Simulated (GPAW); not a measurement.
## Cost against accuracy in the optics of RbGeF3 (model structure)

Settings are changed, step by step, from a base run on RbGeF3 (model structure). The cell was made here by substitution or stacking, whether or not such a phase is known. It was built so: All Cs replaced by Rb and Pb replaced by Ge in the Pm-3m structure of CsPbF3. The cell given below was relaxed beforehand with the unnamed code.

Method: DFT, RPBE, plane-wave PAW (GPAW data sets), scalar-relativistic, RPA, optical limit, in GPAW 26.7.0.

## Step 1: The starting structure

Symmetry: Pm-3m, No. 221, cubic system. The conventional cell has a = 4.574 Å, b = 4.574 Å, c = 4.574 Å, α = 90.00°, β = 90.00°, γ = 90.00°. Nearest to Rb lie 12 F at 3.23 Å. Nearest to Ge lie 6 F at 2.29 Å. F has 2 Ge at 2.29 Å and 4 Rb at 3.23 Å nearest. All Cs replaced by Rb and Pb replaced by Ge in the Pm-3m structure of CsPbF3. Farther neighbours and most contacts between anions are not listed.

Coordinates:

```xyz
5
Lattice="4.5741 0.0000 0.0000 0.0000 4.5741 0.0000 0.0000 0.0000 4.5741" Properties=species:S:1:pos:R:3 pbc="T T T"
Rb    2.2871    2.2871    2.2871
Ge    0.0000    4.5741    4.5741
F     4.5741    4.5741    2.2871
F     0.0000    2.2871    4.5741
F     2.2871    0.0000    0.0000
```

## Step 2: Bands for the response

At the fixed density, many empty bands are solved on the mesh of the response, since the spectrum sums over them.

This step: DFT, RPBE, plane-wave PAW (GPAW data sets), scalar-relativistic, bands at fixed density (GPAW 26.7.0).

Contents of nscf.py:

```python
from ase.dft.bandgap import bandgap
from gpaw import GPAW, FermiDirac

calc = GPAW('gs.gpw').fixed_density(kpts={'size': (6, 6, 6), 'gamma': True}, nbands=52, convergence={'bands': 46},
                                    occupations=FermiDirac(0.001), txt='nscf.txt')
print('gap (eV)', bandgap(calc, output=None)[0])
print('direct gap (eV)', bandgap(calc, direct=True, output=None)[0])
calc.write('full.gpw', mode='all')
```

The run is started by

```console
OMP_NUM_THREADS=1 python nscf.py
```

Numbers of over 12 decimals in the logs are rounded to 6 here.

The program printed:

```text
Diagonalizing LCAO Hamiltonian
Converting LCAO to pw mode
convergence criteria:
- Maximum integral of absolute [eigenst]ate change: 4e-08 eV^2 / valence electron
maximum number of iterations: 150

SCF iterations
|iter     |      energy | eigst |  dens |
|iter:   1||             | +3.27 |       |
|iter:   2||             | +2.00 |       |
|iter:   3||             | +0.94 |       |
[...]
|iter:  10||             | -6.05 |       |
|iter:  11||             | -6.85 |       |
|iter:  12||             | -7.48c|       |
SCF steps: 12
  __  _  _
 | _ |_)|_||  |
 |__||  | ||/\| - 26.7.0

Versions:
  Python: 3.12.14
  ASE:    3.29.0
  Numpy:  2.5.5
  Scipy:  1.18.1
  Libxc:  7.0.0

Input parameters:
  mode=PW(ecut=450.000000),
  convergence={'bands': 46},
  gpts=array([24, 24, 24]),
  kpts=MonkhorstPack(size=(6, 6, 6), gamma=True),
  maxiter=150,
  nbands=52,
  occupations=Occupations(name='fermi-dirac', width=0.001, fixmagmom=False),
  parallel={},
  xc=XC(name='RPBE')

--- standard output ---
gap (eV) 2.260907
direct gap (eV) 2.260907
```

Run time: 35 s. Hardware: 1 thread of Arm Neoverse V2, shared host; peak memory 0.2 GiB.

Numbers from this step:

| Property | Result |
| --- | --- |
| gap on the k-mesh | 2.261 eV |
| direct gap on the mesh | 2.261 eV |

## Step 3: Dielectric function, RPA

Transitions between filled and empty bands, summed over the zone, give the optical response, so mesh, band count and broadening shape it.

The induced potential is part of this response.

This step: DFT, RPBE, plane-wave PAW (GPAW data sets), scalar-relativistic, RPA, optical limit (GPAW 26.7.0).

Contents of df.py:

```python
from gpaw.response.df import DielectricFunction

df = DielectricFunction('full.gpw', frequencies={'type': 'nonlinear', 'domega0': 0.03, 'omega2': 8},
                        ecut=80,
                        eta=0.1,
                        nbands=46,
                        txt='df.txt')
for direction in ['x']:
    df.get_dielectric_function(xc='RPA', direction=direction, filename=f'df_{direction}.csv')
```

The run is started by

```console
OMP_NUM_THREADS=1 python df.py
```

The program printed:

```text
Using integrator: PointIntegrator
NonLinearFrequencyDescriptor(from 0.000 to 51.018 eV, 468 points)
Nonperiodic BCs:  [False False False]
Using integrator: PointIntegrator
NonLinearFrequencyDescriptor(from 0.000 to 51.018 eV, 468 points)
Nonperiodic BCs:  [False False False]

Calculating chi0 body with:
    Ground state adapter containing:
    Number of spins: 1
    Number of kpoints: 216
    Number of irreducible kpoints: 20
    Number of completely occupied states: 17
    Number of partially occupied states: 17

    Linear response parametrization:
    q_c: [0.0, 0.0, 0.0]
[...]
Calculating chi0 optical extensions with:
    Ground state adapter containing:
    Number of spins: 1
    Number of kpoints: 216
    Number of irreducible kpoints: 20
    Number of completely occupied states: 17
    Number of partially occupied states: 17

    Linear response parametrization:
    Number of frequency points: 468
    Planewave cutoff: 80.0
    Number of bands: 46
    Number of planewaves: 171
    Broadening (eta): 0.1
Integrating chi0 head and wings.

Symmetries of q_c:
    Direct symmetries (Uq -> q): 48
    Indirect symmetries (TUq -> q): 0
In total 48 allowed symmetries.

20 groups of equivalent kpoints. 90.740741% reduction.

Integral kind: spectral function wings
```

Wall time 13 s (1 thread); peak memory 0.86 GiB.

This step gave:

* electronic dielectric constant ε∞, mean over x, y and z (by symmetry where fewer were run): 3.120

The Im ε, E ∥ x has structure finer than the step of the table below, so its rows give means over 0.5 eV, whole bins alone (the curve runs from 0 to 15.0 eV). Peaks (eV: height): 3.64: 2.19, 4.16: 3.68, 4.84: 2.95, 5.32: 2.72, 6.18: 2.27, 7.21: 2.40, 8.39: 2.35.

Sum at mesh points, not converged in k; values under the direct gap are tails of Lorentzian lines. Table of Im ε, E ∥ x by photon energy; means over each step:

```tsv
photon energy (eV)	Im ε, E ∥ x
0.5	0.00921
1.0	0.0215
1.5	0.0460
2.0	0.254
2.5	0.518
3.0	1.16
3.5	1.73
4.0	2.33
4.5	2.20
5.0	2.59
5.5	1.93
6.0	1.69
6.5	1.32
7.0	1.81
7.5	1.68
8.0	1.40
8.5	1.80
9.0	0.831
9.5	0.604
10.0	0.685
10.5	0.801
11.0	0.769
11.5	1.04
12.0	1.45
12.5	1.15
13.0	0.899
13.5	0.862
14.0	1.19
14.5	1.02
```

## Step 4: Fewer bands

Transitions reach only as high as the empty bands summed, and the bands left out also lower the static response.

Edit df.py of step 3 so:

```diff
@@ -5,3 +5,3 @@
                         eta=0.1,
-                        nbands=46,
+                        nbands=26,
                         txt='df.txt')
```

The run is started by

```console
OMP_NUM_THREADS=1 python df.py
```

The program printed:

```text
Using integrator: PointIntegrator
NonLinearFrequencyDescriptor(from 0.000 to 36.247 eV, 421 points)
Nonperiodic BCs:  [False False False]
Using integrator: PointIntegrator
NonLinearFrequencyDescriptor(from 0.000 to 36.247 eV, 421 points)
Nonperiodic BCs:  [False False False]

Calculating chi0 body with:
    Ground state adapter containing:
    Number of spins: 1
    Number of kpoints: 216
    Number of irreducible kpoints: 20
    Number of completely occupied states: 17
    Number of partially occupied states: 17

    Linear response parametrization:
    q_c: [0.0, 0.0, 0.0]
[...]
Calculating chi0 optical extensions with:
    Ground state adapter containing:
    Number of spins: 1
    Number of kpoints: 216
    Number of irreducible kpoints: 20
    Number of completely occupied states: 17
    Number of partially occupied states: 17

    Linear response parametrization:
    Number of frequency points: 421
    Planewave cutoff: 80.0
    Number of bands: 26
    Number of planewaves: 171
    Broadening (eta): 0.1
Integrating chi0 head and wings.

Symmetries of q_c:
    Direct symmetries (Uq -> q): 48
    Indirect symmetries (TUq -> q): 0
In total 48 allowed symmetries.

20 groups of equivalent kpoints. 90.740741% reduction.

Integral kind: spectral function wings
```

Elapsed: 9 s, on 1 thread; peak memory 0.79 GiB.

Numbers from this step:

* electronic dielectric constant ε∞, mean over x, y and z (by symmetry where fewer were run): 2.933

The runs together. The Im ε by photon energy; read off at these points:

```tsv
photon energy (eV)	base run	fewer bands
0.00	0	0
0.50	0.00910	0.00900
1.00	0.0211	0.0209
1.50	0.0439	0.0434
2.00	0.160	0.158
2.50	0.326	0.321
3.00	1.05	1.04
3.50	1.80	1.78
4.00	2.18	2.14
4.16	3.66	3.63
4.42	2.71	2.70
4.50	2.39	2.39
4.84	2.95	2.95
5.00	2.71	2.73
5.32	2.72	2.75
5.50	1.77	1.82
6.00	1.94	1.98
6.50	1.18	1.23
7.00	1.61	-
7.21	2.40	-
7.50	1.68	-
8.00	1.38	-
8.50	1.89	-
9.00	0.741	-
9.50	0.560	-
10.00	0.714	-
10.50	0.809	-
11.00	0.709	-
11.50	1.05	-
12.00	1.50	-
12.50	1.13	-
13.00	0.918	-
13.50	0.836	-
14.00	1.22	-
14.50	1.04	-
```

ε∞ goes from 3.12 to 2.93, at about the same cost with the bands' step included (this step alone took 9 s, against 13 s).

## Step 5: Local-field cutoff, 15 eV

The size of the dielectric matrix is changed.

Contents of df.py:

```python
from gpaw.response.df import DielectricFunction

df = DielectricFunction('full.gpw', frequencies={'type': 'nonlinear', 'domega0': 0.03, 'omega2': 8},
                        ecut=15,
                        eta=0.1,
                        nbands=46,
                        txt='df.txt')
for direction in ['x']:
    df.get_dielectric_function(xc='RPA', direction=direction, filename=f'df_{direction}.csv')
```

The run is started by

```console
OMP_NUM_THREADS=1 python df.py
```

The program printed:

```text
Using integrator: PointIntegrator
NonLinearFrequencyDescriptor(from 0.000 to 51.018 eV, 468 points)
Nonperiodic BCs:  [False False False]
Using integrator: PointIntegrator
NonLinearFrequencyDescriptor(from 0.000 to 51.018 eV, 468 points)
Nonperiodic BCs:  [False False False]

Calculating chi0 body with:
    Ground state adapter containing:
    Number of spins: 1
    Number of kpoints: 216
    Number of irreducible kpoints: 20
    Number of completely occupied states: 17
    Number of partially occupied states: 17

    Linear response parametrization:
    q_c: [0.0, 0.0, 0.0]
[...]
Calculating chi0 optical extensions with:
    Ground state adapter containing:
    Number of spins: 1
    Number of kpoints: 216
    Number of irreducible kpoints: 20
    Number of completely occupied states: 17
    Number of partially occupied states: 17

    Linear response parametrization:
    Number of frequency points: 468
    Planewave cutoff: 15.0
    Number of bands: 46
    Number of planewaves: 19
    Broadening (eta): 0.1
Integrating chi0 head and wings.

Symmetries of q_c:
    Direct symmetries (Uq -> q): 48
    Indirect symmetries (TUq -> q): 0
In total 48 allowed symmetries.

20 groups of equivalent kpoints. 90.740741% reduction.

Integral kind: spectral function wings
```

The job ended after 7.2 s (1 thread; peak memory 0.26 GiB).

This step gave:

```
electronic dielectric constant ε∞, mean over x, y and z (by symmetry where fewer were run) : 3.253
```

The local-field cutoff is low, so local fields may not be converged.

The Im ε has structure finer than the step of the table below, so its rows give means over 0.5 eV, whole bins alone (the curve runs from 0 to 15.0 eV). Peaks (eV: height): base run 3.64: 2.19, 4.16: 3.68, 4.84: 2.95, 5.32: 2.72, 6.18: 2.27, 7.21: 2.40, 8.39: 2.35; local-field cutoff, 15 eV 2.86: 2.29, 3.64: 2.42, 4.16: 4.01, 4.79: 3.14, 6.18: 2.22, 7.21: 2.51, 8.39: 2.38.

The runs together. Im ε against photon energy; means over each step:

```tsv
photon energy (eV)	base run	local-field cutoff, 15 eV
0.5	0.00921	0.00990
1.0	0.0215	0.0231
1.5	0.0460	0.0496
2.0	0.254	0.273
2.5	0.518	0.563
3.0	1.16	1.26
3.5	1.73	1.92
4.0	2.33	2.59
4.5	2.20	2.33
5.0	2.59	2.71
5.5	1.93	1.83
6.0	1.69	1.68
6.5	1.32	1.29
7.0	1.81	1.91
7.5	1.68	1.71
8.0	1.40	1.49
8.5	1.80	1.82
9.0	0.831	0.843
9.5	0.604	0.630
10.0	0.685	0.735
10.5	0.801	0.903
11.0	0.769	0.903
11.5	1.04	1.23
12.0	1.45	1.69
12.5	1.15	1.29
13.0	0.899	0.980
13.5	0.862	1.06
14.0	1.19	1.45
14.5	1.02	0.946
```

ε∞ goes from 3.12 to 3.25, at about the same cost with the bands' step included (this step alone took 7.2 s, against 13 s).

## Step 6: Another setting tried

In this try the input is made faulty on purpose, to show what that does.

Contents of df.py:

```python
from gpaw.response.df import DielectricFunction

df = DielectricFunction('full.gpw', frequencies={'type': 'nonlinear', 'domega0': 0.03, 'omega2': 8},
                        ecut=80,
                        eta=0.1,
                        nbands=18,
                        txt='df.txt')
for direction in ['x']:
    df.get_dielectric_function(xc='RPA', direction=direction, filename=f'df_{direction}.csv')
```

The run is started by

```console
OMP_NUM_THREADS=1 python df.py
```

The program printed:

```text
Using integrator: PointIntegrator
NonLinearFrequencyDescriptor(from 0.000 to 31.069 eV, 398 points)
Nonperiodic BCs:  [False False False]
Using integrator: PointIntegrator
NonLinearFrequencyDescriptor(from 0.000 to 31.069 eV, 398 points)
Nonperiodic BCs:  [False False False]

Calculating chi0 body with:
    Ground state adapter containing:
    Number of spins: 1
    Number of kpoints: 216
    Number of irreducible kpoints: 20
    Number of completely occupied states: 17
    Number of partially occupied states: 17

    Linear response parametrization:
    q_c: [0.0, 0.0, 0.0]
    Number of frequency points: 398
    Planewave cutoff: 80.0
    Number of bands: 18
    Number of planewaves: 171
    Broadening (eta): 0.1

Integrating chi0 body.

Symmetries of q_c:
    Direct symmetries (Uq -> q): 48
    Indirect symmetries (TUq -> q): 0
In total 48 allowed symmetries.

20 groups of equivalent kpoints. 90.740741% reduction.

Integral kind: spectral function

Calculating chi0 optical extensions with:
    Ground state adapter containing:
    Number of spins: 1
    Number of kpoints: 216
    Number of irreducible kpoints: 20
    Number of completely occupied states: 17
    Number of partially occupied states: 17

    Linear response parametrization:
    Number of frequency points: 398
    Planewave cutoff: 80.0
    Number of bands: 18
    Number of planewaves: 171
    Broadening (eta): 0.1
Integrating chi0 head and wings.

Symmetries of q_c:
    Direct symmetries (Uq -> q): 48
    Indirect symmetries (TUq -> q): 0
In total 48 allowed symmetries.

20 groups of equivalent kpoints. 90.740741% reduction.

Integral kind: spectral function wings
```

Elapsed: 7.2 s, on 1 thread; peak memory 0.76 GiB.

The run finished. A setting was moved off its sound value on purpose, so it serves as a test and not as the result.

The fault put into the input: too few bands in the response.

The base run's input doesn't have this fault.

ε∞ goes from 3.12 to 2.04, at about the same cost with the bands' step included (this step alone took 7.2 s, against 13 s).

The Im ε has structure finer than the step of the table below, so its rows give means over 0.5 eV, whole bins alone (the curve runs from 0 to 15.0 eV). Peaks (eV: height): sound run 3.64: 2.19, 4.16: 3.68, 4.84: 2.95, 5.32: 2.72, 6.18: 2.27, 7.21: 2.40, 8.39: 2.35; this run 2.86: 1.11, 3.43: 1.89, 4.16: 3.44, 4.42: 2.62, 5.03: 2.41, 6.18: 2.34, 7.21: 1.20.

The runs together. Table of Im ε by photon energy; means over each step:

```tsv
photon energy (eV)	sound run	this run
0.5	0.00921	0.00584
1.0	0.0215	0.0133
1.5	0.0460	0.0268
2.0	0.254	0.109
2.5	0.518	0.248
3.0	1.16	0.673
3.5	1.73	1.34
4.0	2.33	1.85
4.5	2.20	2.03
5.0	2.59	2.11
5.5	1.93	1.20
6.0	1.69	1.55
6.5	1.32	1.10
7.0	1.81	0.953
7.5	1.68	0.985
8.0	1.40	0.553
8.5	1.80	0.500
9.0	0.831	0.176
9.5	0.604	0.0513
10.0	0.685	0.0385
10.5	0.801	0.0448
11.0	0.769	0.0184
11.5	1.04	0.0276
12.0	1.45	0.0680
12.5	1.15	0.272
13.0	0.899	0.0647
13.5	0.862	0.0747
14.0	1.19	0.114
14.5	1.02	0.0325
```

## Step 7: Bootstrap kernel with scissors of 0.5 eV

A long-range kernel whose strength is iterated with ε.

This step: DFT, RPBE, plane-wave PAW (GPAW data sets), scalar-relativistic, linear-response TDDFT with the bootstrap kernel, optical limit (GPAW 26.7.0).

Contents of df.py:

```python
from gpaw.response.df import DielectricFunction

df = DielectricFunction('full.gpw', frequencies={'type': 'nonlinear', 'domega0': 0.03, 'omega2': 8},
                        ecut=80,
                        eta=0.1,
                        nbands=46,
                        eshift=0.5,
                        txt='df.txt')
for direction in ['x']:
    df.get_dielectric_function(xc='Bootstrap', direction=direction, filename=f'df_{direction}.csv')
```

The run is started by

```console
OMP_NUM_THREADS=1 python df.py
```

The program printed:

```text
Using integrator: PointIntegrator
NonLinearFrequencyDescriptor(from 0.000 to 51.018 eV, 468 points)
Nonperiodic BCs:  [False False False]
Using integrator: PointIntegrator
NonLinearFrequencyDescriptor(from 0.000 to 51.018 eV, 468 points)
Nonperiodic BCs:  [False False False]

Calculating chi0 body with:
    Ground state adapter containing:
    Number of spins: 1
    Number of kpoints: 216
    Number of irreducible kpoints: 20
    Number of completely occupied states: 17
    Number of partially occupied states: 17

    Linear response parametrization:
    q_c: [0.0, 0.0, 0.0]
[...]
Calculating chi0 optical extensions with:
    Ground state adapter containing:
    Number of spins: 1
    Number of kpoints: 216
    Number of irreducible kpoints: 20
    Number of completely occupied states: 17
    Number of partially occupied states: 17

    Linear response parametrization:
    Number of frequency points: 468
    Planewave cutoff: 80.0
    Number of bands: 46
    Number of planewaves: 171
    Broadening (eta): 0.1
Integrating chi0 head and wings.

Symmetries of q_c:
    Direct symmetries (Uq -> q): 48
    Indirect symmetries (TUq -> q): 0
In total 48 allowed symmetries.

20 groups of equivalent kpoints. 90.740741% reduction.

Integral kind: spectral function wings
```

Wall time 13 s (1 thread); peak memory 0.86 GiB.

Numbers from this step:

```
electronic dielectric constant ε∞, mean over x, y and z (by symmetry where fewer were run) : 3.621
```

The Im ε has structure finer than the step of the table below, so its rows give means over 0.5 eV, whole bins alone (the curve runs from 0 to 15.0 eV). Peaks (eV: height): base run 3.64: 2.19, 4.16: 3.68, 4.84: 2.95, 5.32: 2.72, 6.18: 2.27, 7.21: 2.40, 8.39: 2.35; bootstrap kernel with scissors of 0.5 eV 3.34: 4.64, 3.89: 4.69, 4.61: 5.85, 5.27: 3.99, 6.49: 2.42, 7.67: 2.66, 8.83: 2.28.

The runs together. The Im ε by photon energy; means over each step:

```tsv
photon energy (eV)	base run	bootstrap kernel with scissors of 0.5 eV
0.5	0.00921	0.0111
1.0	0.0215	0.0249
1.5	0.0460	0.0468
2.0	0.254	0.0977
2.5	0.518	0.603
3.0	1.16	1.27
3.5	1.73	2.50
4.0	2.33	3.71
4.5	2.20	4.22
5.0	2.59	2.95
5.5	1.93	3.11
6.0	1.69	1.92
6.5	1.32	1.99
7.0	1.81	1.43
7.5	1.68	2.16
8.0	1.40	1.59
8.5	1.80	1.57
9.0	0.831	1.62
9.5	0.604	0.751
10.0	0.685	0.605
10.5	0.801	0.765
11.0	0.769	0.890
11.5	1.04	0.895
12.0	1.45	1.24
12.5	1.15	1.56
13.0	0.899	1.14
13.5	0.862	0.902
14.0	1.19	0.982
14.5	1.02	1.31
```

ε∞ goes from 3.12 to 3.62, at about the same cost with the bands' step included (this step alone took 13 s, against 13 s). Kernel and scissors change together here, so their effects are mixed.

## Step 8: Cost and result

Missteps, static runs and runs along another axis are left out of this table.

Times include the step that made the bands; memory is that of the last step alone.

Times are for 1 thread of Arm Neoverse V2, shared host. Results by setting:

```tsv
no.	run	electronic dielectric constant ε∞, mean over x, y and z (by symmetry where fewer were run)	time	memory (GiB)
1	dielectric function, RPA	3.120	48 s	0.86
2	fewer bands	2.933	44 s	0.79
3	local-field cutoff, 15 eV	3.253	42 s	0.26
4	bootstrap kernel with scissors of 0.5 eV	3.621	48 s	0.86
```

## Step 9: What came out

| Property | Result |
| --- | --- |
| electronic dielectric constant ε∞, mean over x, y and z (by symmetry where fewer were run) (RPA) | 3.12 |

ε∞, missteps apart, moves most in “bootstrap kernel with scissors of 0.5 eV” (+16 %), “fewer bands” (-6 %) and “local-field cutoff, 15 eV” (+4 %). On the mesh the gap is 2.26 eV and the least direct gap 2.26 eV. Across the runs of step 8 the electronic dielectric constant ε∞, mean over x, y and z (by symmetry where fewer were run) runs from 2.93 (fewer bands) to 3.62 (bootstrap kernel with scissors of 0.5 eV). In the base spectrum excitons and phonon-assisted transitions are missing; RPBE gaps are as a rule too small, which pulls the onset down and ε∞ up. Long-range and bootstrap kernels model the attraction of electron and hole only roughly. In this version of GPAW the matrix elements of the optical limit are incomplete, which can lower ε − 1 by up to a tenth where first-row anions or d states rule, and shift it by more in d metals. In the base run the sum runs over mesh points 0.23 Å⁻¹ apart with no interpolation, so peaks are partly noise of the mesh and static values carry its error.

[Machine, clock and banner lines and Python warnings are left out of the logs.]

[Logs are printed without paths, hosts, clocks, repeated set-up lines and the standing remarks that a program may print on its own settings, such as how far it seeks lower states.]

[Hosts, paths, dates, database ids (printed as entryN), source tags and the programs' standing remarks are cut or masked in the printed files.]
